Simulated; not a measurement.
## Magnetic state of GdN from several starts

Wanted: the moments of GdN and the energy of each order that was tried.

Calculated with an electronic-structure code; PBE with U = 6 eV on Gd f; plane-wave spin-polarised DFT, collinear, PAW, self-consistent single point; PAW set soft_1.

The database entry behind the starting cell differs from later determinations by our own check (about 0.3 % long), so it need not match the best structure at ambient conditions.

## 1. Starting point

The structure is cubic, space group Fm-3m (No. 225). Conventional cell: a = 4.999 Å, b = 4.999 Å, c = 4.999 Å, α = 90.00°, β = 90.00°, γ = 90.00°. Nearest to Gd lie 6 N at 2.50 Å. N has 6 Gd at 2.50 Å nearest. Farther neighbours and most contacts between anions are not listed.

Structure file:

```cif
data_structure
_symmetry_space_group_name_H-M 'P 1'
_symmetry_Int_Tables_number 1
_cell_length_a 3.5348
_cell_length_b 3.5348
_cell_length_c 3.5348
_cell_angle_alpha 60.000
_cell_angle_beta 60.000
_cell_angle_gamma 60.000
_cell_volume 31.23
loop_
_atom_site_label
_atom_site_type_symbol
_atom_site_fract_x
_atom_site_fract_y
_atom_site_fract_z
_atom_site_occupancy
Gd1 Gd 0.00000 0.00000 0.00000 1
N2 N 0.50000 0.50000 0.50000 1
```

## 2. Order 1, typed as ferro +

The first start has every moment pointing the same way.

Contents of input.yaml:

```yaml
crystal:
  lattice:
    - [0.0, 2.4995, 2.4995]
    - [2.4995, 0.0, 2.4995]
    - [2.4995, 2.4995, 0.0]
  atoms:
    - { symbol: Gd, position: [0.0, 0.0, 0.0], spin: 7.0 }
    - { symbol: "N", position: [0.5, 0.5, 0.5] }
magnetization:
  spin_polarized: true
kpoints:
  mp_grid: { grid: [8, 8, 8] }
hamiltonian:
  xc: pbe
  hubbard:
    sites: [{ species: Gd, l: f, u_eff: 6.0 }]
    projectors: ortho-atomic
  pseudopotentials: { kind: paw, paw: { folder: soft_1 } }
scf:
  occupations: { method: fermi_dirac, width: 0.05 }
  lower_state_search: "off"
checkpoint:
  write: ground.run
  compress: false
  write_wavefunctions: false
  write_every: 100000
```

Command:

```console
dft run input.yaml --threads 4 --pin off --max-ram 8192MiB --backend cpu --events-out ev --progress --plain --runs-dir out
```

Numbers of over 12 decimals in the logs are rounded to 6 here.

Log:

```text
Engine: dft, aarch64-unknown-linux-gnu
Pseudopotentials: kind: paw
Pseudopotential: Gd, paw, valence charge 18, recommended cutoff 420 eV (normal), soft_1/Gd.paw
Pseudopotential: N, paw, valence charge 5, recommended cutoff 420 eV (normal), soft_1/N.paw
Functional definition: PBE
  parameter kappa = 0.804
  parameter beta = 0.066725
  exchange = pbe_x(kappa = kappa, mu = beta*pi^2/3)
  correlation = pbe_c(beta = beta)
Crystal: 2 atoms, lattice volume = 31.231 Å³
Basis set: ecut = 420 eV, 609 PW (Γ)
Bands: 19, of which v1, the nominal top of the filled ones, is band 12 counted from 1 (11 counted from 0)
Symmetry: 48 space group operations
Space group: Fm-3m (ITA 225), of the structure as read, at distance tolerance 3.1e-5 Å
Magnetic group: BNS 225.116 (UNI 1618), of the structure as read, at distance tolerance 3.1e-5 Å
k-points: 29 of 512
Non-local potential: Gd, projectors of the file, l = 0: 3, l = 1: 2, l = 2: 2, l = 3: 3
Non-local potential: N, projectors of the file, l = 0: 2, l = 1: 2, l = 2: 1
PAW form: soft (Blöchl's): semilocal exchange-correlation on the pseudo side does not see the compensation charge
PAW one-centre angular grid: Gd, 590 points (default); XC on 64 Gauss nodes
PAW one-centre angular grid: N, 110 points (default); XC on 64 Gauss nodes
Initial density: superposition of atomic densities (chi_scale 0.1, normalization cell, long waves kept (reshape's long-wave potential 0.00 eV rms))
Starting moments: Σ|m| = 7 μB on 1 of 2 sites
Initial wavefunctions: pseudopotential atomic-orbital guess
Functional: x = pbe(κ = 0.804, μ = 0.219515), c = pbe(β = 0.066725)
SCF iter   1: F=—  HF=-9716.454930 eV  |F-HF|=—  |Δ(HF+E_count)|=         —  Δρ=2.98e-1 (↑2.34e-1 ↓2.98e-1)  dr2=1.52e0  dr2_m=2.01e1  M=7.002 μB ∫|m|=7.449 μB  β_m=1.00  ethr=3.10e-3  ⟨swp⟩=5.7  Hψ=4909  notcnv=0
preconditioner: auto → Kerker (q_TF=auto, 2.593 Å⁻¹)  [metal: Δε(μ)=0.087 eV  Ē_g=14.079 eV  σ=0.050 eV  W_gap=0.37  n_scr=14 (ndim 8)  ℏωp=30.4 eV  f_vac=0.000  D(μ)=0.15/eV (n_scr^D=0)]
spin=Collinear: Kerker preconditioning applied to the charge; magnetization (m = ρ↑ − ρ↓) channel mixes plain (no charge-response kernel on spin).
SCF iter   2: F=—  HF=-9713.724268 eV  |F-HF|=—  |Δ(HF+E_count)|=    2.73e0  Δρ=3.98e-2 (↑1.90e-2 ↓3.98e-2)  dr2=4.54e-1  dr2_m=1.17e-1  M=7.000 μB ∫|m|=7.372 μB  β_m=1.00  ethr=3.10e-3  ⟨swp⟩=2.5  Hψ=2641  notcnv=0  defer=72
SCF iter   3: F=—  HF=-9716.479258 eV  |F-HF|=—  |Δ(HF+E_count)|=    2.75e0  Δρ=1.20e-2 (↑1.10e-2 ↓1.20e-2)  dr2=8.22e-2  dr2_m=5.66e-4  M=7.000 μB ∫|m|=7.335 μB  β_m=1.00  ethr=1.97e-3  ⟨swp⟩=2.0  Hψ=1985  notcnv=0  defer=72
SCF iter   4: F=—  HF=-9718.042886 eV  |F-HF|=—  |Δ(HF+E_count)|=    1.56e0  Δρ=3.20e-3 (↑3.20e-3 ↓3.19e-3)  dr2=4.38e-3  dr2_m=9.65e-4  M=7.000 μB ∫|m|=7.323 μB  β_m=0.30  ethr=3.57e-4  ⟨swp⟩=2.8  Hψ=2349  notcnv=0  defer=72
SCF iter   5: F=—  HF=-9718.788666 eV  |F-HF|=—  |Δ(HF+E_count)|=   7.46e-1  Δρ=3.65e-3 (↑3.31e-3 ↓3.65e-3)  dr2=3.22e-3  dr2_m=1.34e-3  M=7.000 μB ∫|m|=7.319 μB  β_m=0.30  ethr=1.90e-5  ⟨swp⟩=2.5  Hψ=2177  notcnv=0  defer=71
SCF iter   6: F=—  HF=-9719.149450 eV  |F-HF|=—  |Δ(HF+E_count)|=   3.61e-1  Δρ=2.98e-3 (↑2.02e-3 ↓2.98e-3)  dr2=1.40e-3  dr2_m=1.36e-3  M=7.000 μB ∫|m|=7.315 μB  β_m=0.30  ethr=1.40e-5  ⟨swp⟩=2.6  Hψ=2307  notcnv=0  defer=71
Mixer restart at iter 6: flushing history
spin-set hold released at iteration 6 (site moments contracting): the magnetisation degrees of freedom join the quasi-Newton model from the next iteration; the mixer history was flushed
SCF iter   7: F=—  HF=-9719.327359 eV  |F-HF|=—  |Δ(HF+E_count)|=   1.78e-1  Δρ=2.81e-3 (↑1.76e-3 ↓2.81e-3)  dr2=9.47e-4  dr2_m=1.23e-3  M=7.000 μB ∫|m|=7.313 μB  β_m=0.65  ethr=6.07e-6  ⟨swp⟩=2.2  Hψ=1968  notcnv=0  defer=71
SCF iter   8: F=—  HF=-9719.505517 eV  |F-HF|=—  |Δ(HF+E_count)|=   1.78e-1  Δρ=1.35e-3 (↑1.35e-3 ↓7.33e-4)  dr2=1.96e-4  dr2_m=2.93e-4  M=7.000 μB ∫|m|=7.309 μB  β_m=0.70  ethr=4.12e-6  ⟨swp⟩=3.6  Hψ=2547  notcnv=0  defer=71
SCF iter   9: F=—  HF=-9719.505559 eV  |F-HF|=—  |Δ(HF+E_count)|=   4.15e-5  Δρ=3.84e-4 (↑2.80e-4 ↓3.84e-4)  dr2=4.07e-5  dr2_m=2.07e-5  M=7.000 μB ∫|m|=7.310 μB  β_m=0.73  ethr=8.53e-7  ⟨swp⟩=2.0  Hψ=1941  notcnv=0  defer=70
SCF iter  10: F=—  HF=-9719.505572 eV  |F-HF|=—  |Δ(HF+E_count)|=   1.36e-5  Δρ=2.22e-4 (↑2.22e-4 ↓1.13e-4)  dr2=1.98e-5  dr2_m=5.06e-6  M=7.000 μB ∫|m|=7.310 μB  β_m=0.76  ethr=1.77e-7  ⟨swp⟩=2.4  Hψ=2018  notcnv=0  defer=70
SCF iter  11: F=—  HF=-9719.505575 eV  |F-HF|=—  |Δ(HF+E_count)|=   2.51e-6  Δρ=1.05e-4 (↑1.05e-4 ↓4.75e-5)  dr2=2.53e-6  dr2_m=1.13e-6  M=7.000 μB ∫|m|=7.310 μB  β_m=0.72  ethr=8.59e-8  ⟨swp⟩=2.0  Hψ=1220  notcnv=0  defer=67
SCF iter  12: F=—  HF=-9719.505575 eV  |F-HF|=—  |Δ(HF+E_count)|=   5.43e-7  Δρ=2.38e-5 (↑2.38e-5 ↓2.37e-5)  dr2=7.49e-7  dr2_m=2.79e-8  M=7.000 μB ∫|m|=7.310 μB  β_m=0.83  ethr=1.10e-8  ⟨swp⟩=2.0  Hψ=1463  notcnv=0  defer=67
SCF iter  13: F=-9719.505576 eV  HF=-9719.505576 eV  |F-HF|=7.99e-9  |Δ(HF+E_count)|=   3.00e-7  Δρ=5.66e-6 (↑4.33e-6 ↓5.66e-6)  dr2=2.76e-8  dr2_m=2.02e-9  M=7.000 μB ∫|m|=7.310 μB  ethr=4.35e-10  ⟨swp⟩=1.8  Hψ=2767  notcnv=0
SCF 1 converged in 13 iterations: F = -9719.505576 eV  dr2 = 2.76e-8
  greatest PAW one-centre occupation: 0.997 electrons in one spin orbital (limit 2), on the Gd atom at site 0 (counted from 0), in its partial waves of l = 0
SCF converged after 13 iterations
Magnetization: 7.0000 μB (15.0000 up, 8.0000 down)
Absolute magnetization: 7.3102 μB (∫|ρ↑−ρ↓|, with the PAW one-centre terms)
Spin contamination: 0.0336 ħ² per cell (⟨S²⟩ above its minimum at these occupations)
Per-site moments (μB) at R_I (Å): [(6.937410, 1.03104375), (-0.153449, 1.03104375)]
Free energy (F): -9719.505576 eV
Harris-Foulkes:  -9719.505576 eV  (|F-HF|=7.99e-9)
Internal energy: -9719.504201 eV  (E = F + TS)
E sigma→0 (E₀):  -9719.504888 eV
Entropy (-TS):   -0.001374 eV (-0.687 meV/atom)
Fermi energy:    14.128013 eV
--- Per-component energies (eV) ---
  E_band       = 39.107120
  E_kinetic    = 486.303407
  E_local      = -2004.394131  (includes V_loc(G=0)·N_el)
  E_nonlocal   = 480.972489
  E_hartree    = 816.129367
  E_xc         = -277.848895
  E_vxc        = -295.179108  (∫ρ·V_xc dr)
  E_hubbard    = 0.191222  (on-site DFT+U / exact-exchange correction)
  E_vhub       = -20.759078  (the Hubbard potential's part of the band-sum identity)
  E_paw        = -6633.777704  (= ΣΔE_a)
  E_vpaw       = -240.091432  (= ΣTr[D̂ρ^β])
  E_aug_tail   = 0.000826  (compensation charges beyond the density's cutoff)
  E_ewald      = -2587.080782
  E_smearing   = -0.001374  (= −TS)
  E_closure    = 0.000000  (closes the sum)
  Σ components = -9719.505576   (vs F -9719.505576, Δ=0.00e0)
Occupation matrices written to <dir>
```

Wall time 0.7 s (4 threads of Arm Neoverse V2, shared host); peak memory 0.28 GiB.

The column dr2 measures how far the density is from self-consistency, as an energy; F and HF (Harris–Foulkes) agree once it is small.

Site moment by atom:

```
atom  site moment (μB)
 Gd1              6.94
  N2             -0.15
```

The run ends ferromagnetic, with moments up to 6.94 μB.

## 3. Start 2: antiferro q=(0,1/2,1/2) +−

Wavevectors q are in fractions of the reciprocal vectors of the first cell as typed.

Now an order with opposed moments, at the same cutoff and smearing.

The cell is doubled to 4 atoms to hold this order.

input.yaml, the sections that differ from step 2:

```yaml
crystal:
  lattice:
    - [0.0, 2.4995, 2.4995]
    - [4.999, 0.0, 4.999]
    - [4.999, 2.4995, 2.4995]
  atoms:
    - { symbol: Gd, position: [0.0, 0.0, 0.0], spin: 7.0 }
    - { symbol: Gd, position: [0.0, 0.5, 0.0], spin: -7.0 }
    - { symbol: "N", position: [0.5, 0.0, 0.5] }
    - { symbol: "N", position: [0.5, 0.5, 0.5] }
kpoints:
  mp_grid: { grid: [8, 4, 8] }
# magnetization, hamiltonian, scf, checkpoint: as in step 2
```

Log:

```text
basis.fft_grid_basis auto: the FFT boxes are laid along the combinations [[1, 0, 0], [0, 1, -1], [-1, 0, 1]] of the cell's own vectors, 3.535, 3.535 and 4.999 Å long. The dense box has 24×24×36 points. Along the cell's own vectors, as sized, it would have 24×48×45, 2.50 times as many. basis.fft_grid_basis: typed keeps the cell's own vectors: state it where this run's energies or levels are differenced outside the engine with another run's, or held beside a run that keeps those vectors.
[...]
Crystal: 4 atoms, lattice volume = 62.463 Å³
Basis set: ecut = 420 eV, 1229 PW (Γ), FFT grids on a1, a2−a3, −a1+a3
Bands: 36, of which v1, the nominal top of the filled ones, is band 23 counted from 1 (22 counted from 0)
Symmetry: 16 space group operations
[...]
k-points: 39 of 256
[...]
Starting moments: Σ|m| = 14 μB on 2 of 4 sites
Starting magnetic order: antiferromagnet; a translation exchanges its spin sublattices: spin-degenerate at every k-point
[...]
SCF iter   1: F=—  HF=-19433.274786 eV  |F-HF|=—  |Δ(HF+E_count)|=         —  Δρ=2.68e-1 (↑2.68e-1 ↓2.68e-1)  dr2=2.92e0  dr2_m=4.03e1  M=0.000 μB ∫|m|=14.460 μB  β_m=1.00  ethr=3.10e-3  ⟨swp⟩=5.5  Hψ=5342  notcnv=0  defer=43
[...]
spin=Collinear: Resta preconditioning applied to the charge; magnetization (m = ρ↑ − ρ↓) channel mixes plain (no charge-response kernel on spin).
SCF iter   2: F=—  HF=-19427.270331 eV  |F-HF|=—  |Δ(HF+E_count)|=    6.00e0  Δρ=3.01e-2 (↑3.01e-2 ↓3.01e-2)  dr2=7.48e-1  dr2_m=2.16e-1  M=0.000 μB ∫|m|=14.343 μB  β_m=1.00  ethr=3.10e-3  ⟨swp⟩=2.9  Hψ=3095  notcnv=0  defer=182
[...]
SCF iter  13: F=-19438.986459 eV  HF=-19438.986459 eV  |F-HF|=2.72e-9  |Δ(HF+E_count)|=   9.74e-8  Δρ=2.49e-6 (↑2.49e-6 ↓2.49e-6)  dr2=5.79e-9  dr2_m=1.67e-9  M=0.000 μB ∫|m|=14.271 μB  ethr=2.17e-10  ⟨swp⟩=3.1  Hψ=3156  notcnv=0
SCF 1 converged in 13 iterations: F = -19438.986459 eV  dr2 = 5.79e-9
[...]
SCF converged after 13 iterations
Magnetization: 0.0000 μB (23.0000 up, 23.0000 down)
Absolute magnetization: 14.2708 μB (∫|ρ↑−ρ↓|, with the PAW one-centre terms)
[...]
Per-site moments (μB) at R_I (Å): [(6.921445, 1.03104375), (-6.921445, 1.03104375), (0.053316, 1.03104375), (-0.053316, 1.03104375)]
Free energy (F): -19438.986459 eV
[...]
Internal energy: -19438.984476 eV  (E = F + TS)
E sigma→0 (E₀):  -19438.985467 eV
Entropy (-TS):   -0.001982 eV (-0.496 meV/atom)
Fermi energy:    14.129669 eV
[...]
Occupation matrices written to <dir>
```

Wall time 1.7 s (4 threads); peak memory 0.45 GiB.

Site moment by atom:

```
atom  site moment (μB)
 Gd1              6.92
 Gd2             -6.92
  N3              0.05
  N4             -0.05
```

The run ends antiferromagnetic, with moments up to 6.92 μB, 6.17 meV an atom above the first run in free energy.

## 4. Run 3 (antiferro q=(0,0,1/2) +−)

A self-consistent run from these starting moments shows which magnetic state they lead to.

The cell is doubled to 4 atoms to hold this order.

This run holds the same structure in another cell (b 7.070 → 3.535 Å, c 6.122 → 7.070 Å, α 30.0 → 60.0°, β 54.7 → 60.0°).

input.yaml, the sections that differ from step 3:

```yaml
crystal:
  lattice:
    - [0.0, 2.4995, 2.4995]
    - [2.4995, 0.0, 2.4995]
    - [4.999, 4.999, 0.0]
  atoms:
    - { symbol: Gd, position: [0.0, 0.0, 0.0], spin: 7.0 }
    - { symbol: Gd, position: [0.0, 0.0, 0.5], spin: -7.0 }
    - { symbol: "N", position: [0.5, 0.5, 0.25] }
    - { symbol: "N", position: [0.5, 0.5, 0.75] }
kpoints:
  mp_grid: { grid: [8, 8, 4] }
# magnetization, hamiltonian, scf, checkpoint: as in step 3
```

Log:

```text
[...]
Crystal: 4 atoms, lattice volume = 62.463 Å³
Basis set: ecut = 420 eV, 1219 PW (Γ)
Bands: 36, of which v1, the nominal top of the filled ones, is band 23 counted from 1 (22 counted from 0)
Symmetry: 12 space group operations
[...]
k-points: 35 of 256
[...]
Starting moments: Σ|m| = 14 μB on 2 of 4 sites
[...]
Per-site moments (μB) at R_I (Å): [(6.927526, 1.03104375), (-6.927526, 1.03104375), (-1.1427667482034357e-16, 1.03104375), (8.035813295354012e-17, 1.03104375)]
Free energy (F): -19438.989502 eV
[...]
Internal energy: -19438.987514 eV  (E = F + TS)
E sigma→0 (E₀):  -19438.988508 eV
Entropy (-TS):   -0.001989 eV (-0.497 meV/atom)
Fermi energy:    14.109431 eV
[...]
Occupation matrices written to <dir>
[key lines of the parts left out:]
SCF converged after 13 iterations
Magnetization: 0.0000 μB (23.0000 up, 23.0000 down)
```

Run time: 1.5 s. Hardware: 4 threads; peak memory 0.44 GiB; 5.2 s of CPU time.

Site moment by atom:

```
atom  site moment (μB)
 Gd1              6.93
 Gd2             -6.93
  N3              0.00
  N4              0.00
```

The run ends antiferromagnetic, with moments up to 6.93 μB, 5.41 meV an atom above the first run in free energy.

## 5. The states side by side

Lowest of the starts tried; no proof of the ground state. Ranking, by row:

```
               typed order        final state  order kept  energy over the lowest (meV an atom)  energy (meV a magnetic atom)  largest moment (μB)  net moment (μB a cell)  atoms
                   ferro +      ferromagnetic         yes                                     0                             0                6.937                       7      2
  antiferro q=(0,0,1/2) +-  antiferromagnetic         yes                                 5.412                         10.82                6.928                       0      4
antiferro q=(0,1/2,1/2) +-  antiferromagnetic         yes                                 6.173                         12.35                6.921                       0      4
```

## 6. Against a Heisenberg model

Couplings from a run on the lowest state (constrained moments), the nearest shells, then any above a tenth of the largest J:

```
 pair  distance (Å)  mean J (meV)  range within the shell (meV)
Gd–Gd          3.53         0.666                             0
Gd–Gd          5.00        0.0825                             0
Gd–Gd          6.12        0.0120                             0
Gd–Gd          7.07        0.0302                             0
Gd–Gd          7.90        0.0186                             0
Gd–Gd          8.66        0.0019                             0
Gd–Gd          9.35       0.00242                             0
Gd–Gd         10.00       0.00564                             0
```

With E = −Σ J e·e over ordered pairs, summed pair by pair out to 11.18 Å, the orders cost (meV a magnetic atom):

```
               typed order  self-consistent  from the couplings
                   ferro +              0.0                 0.0
  antiferro q=(0,0,1/2) +-             10.8                10.2
antiferro q=(0,1/2,1/2) +-             12.3                12.0
```

## 7. Outcome

| Property | Result |
| --- | --- |
| lowest state found | ferromagnetic (typed ferro +) |
| largest site moment in that state | 6.94 μB |
| net moment a cell in that state | 7 μB |
| next state | antiferromagnetic, 10.8 meV a magnetic atom higher |

Of the runs that finished, the ferromagnetic state from the start «ferro +» lies lowest, with moments up to 6.94 μB, 11 meV a magnetic atom below the next, an antiferromagnetic state. The moments on Gd change by no more than 1 % between the orders, so they keep their size. The couplings rank the orders as the self-consistent runs do; the largest miss is 0.626 meV, on an order at 10.8 meV.

What this leaves open: Only free energies at a smearing of 0.05 eV are compared; with states at the Fermi level the differences shift at zero width. Only 3 distinct collinear end states were compared; further patterns, canted and longer-period orders are not in the ranking. The cell is a database entry; whether it is the phase that this substance takes at low temperature was not checked, so the results belong to this structure alone. The program's own search for lower states was off in the run that this rests on. The 4f shell is half filled, so it carries no orbital moment to first order.

[Logs and program files are shortened in this print: banners, set-up blocks, solver, clock and traceback lines can be left out without a mark of their own.]

[Logs are printed without paths, hosts, clocks, repeated set-up lines and the standing remarks that a program may print on its own settings, such as how far it seeks lower states.]

[Hosts, paths, dates, database ids (printed as entryN), source tags and the programs' standing remarks are cut or masked in the printed files.]

[Where a cell is said to come from a database of computed structures, the database is the Materials Project.]
